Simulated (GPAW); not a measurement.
PbF2 (Fluorocronite), treated twice.

The database entry behind the starting cell differs from later determinations by our own check (0.1 to 0.3 % short, probably kX units), so it need not match the best structure at ambient conditions.

Symmetry: Fm-3m, No. 225, cubic system. Conventional cell: a = 5.927 Å, b = 5.927 Å, c = 5.927 Å, α = 90.00°, β = 90.00°, γ = 90.00°. Nearest to Pb lie 8 F at 2.57 Å. Nearest to F lie 4 Pb at 2.57 Å. Farther neighbours and most contacts between anions are not listed.

```xyz
3
Lattice="0.0000 2.9637 2.9637 2.9637 0.0000 2.9637 2.9637 2.9637 0.0000" Properties=species:S:1:pos:R:3 pbc="T T T"
Pb    0.0000    0.0000    0.0000
F     1.4818    1.4818    1.4818
F     4.4455    4.4455    4.4455
```

The cell and positions come from the Crystallography Open Database and are kept as given unless a step says otherwise. This is not the form that PbF2 usually takes at ambient conditions. Spin-orbit coupling is left out unless a run names it.

The first (GPAW, G0W0 on PBE, PAW, 4×4×4 mesh, 155 bands, screening to 120 eV, Godby-Needs plasmon pole) moved the gap on the mesh from 4.35 eV to 6.04 eV.

Question: What gap does the second give (GPAW, one-shot Hartree-Fock on PBE, PAW, 4×4×4 mesh, static)?

12.96 eV, that is +6.92 eV from the first. Without screening, exchange opens the gap far too much.

The 4×4×4 mesh is coarse for this cell, which bears on the long-range parts of exchange and screening.

Wall times in the study that this comes from, which may hold more runs than are used here (GPAW, PbF2, 3 atoms, cutoff 600 eV), all on 4 MPI ranks of Arm Neoverse V2, shared host:

| run | level | k-mesh | bands | screening cutoff | frequencies | wall time |
| --- | --- | --- | --- | --- | --- | --- |
| SCF | PBE | 8×8×8 | – | – | – | 6.8 s |
| states at fixed density | PBE | 4×4×4 | 344 | – | – | 13 s |
| G0W0 | PBE | 4×4×4 | 155 | 120 eV | plasmon pole | 49 s |
| hybrid levels | Hartree-Fock on PBE | 4×4×4 | – | – | – | 3.3 s |

Each time is that of one step. Some steps read the files of earlier runs, which need not all be listed here.

[Paths, hosts, dates, memory and timing lines, banners, echoed tables and standing remarks are left out of the program output.]

[Logs are printed without paths, hosts, clocks, repeated set-up lines and the standing remarks that a program may print on its own settings, such as how far it seeks lower states.]

[Runs of the session that timed out or met a known fault of the program may be left out.]

[Hosts, paths, dates, database ids (printed as entryN), source tags and the programs' standing remarks are cut or masked in the printed files.]
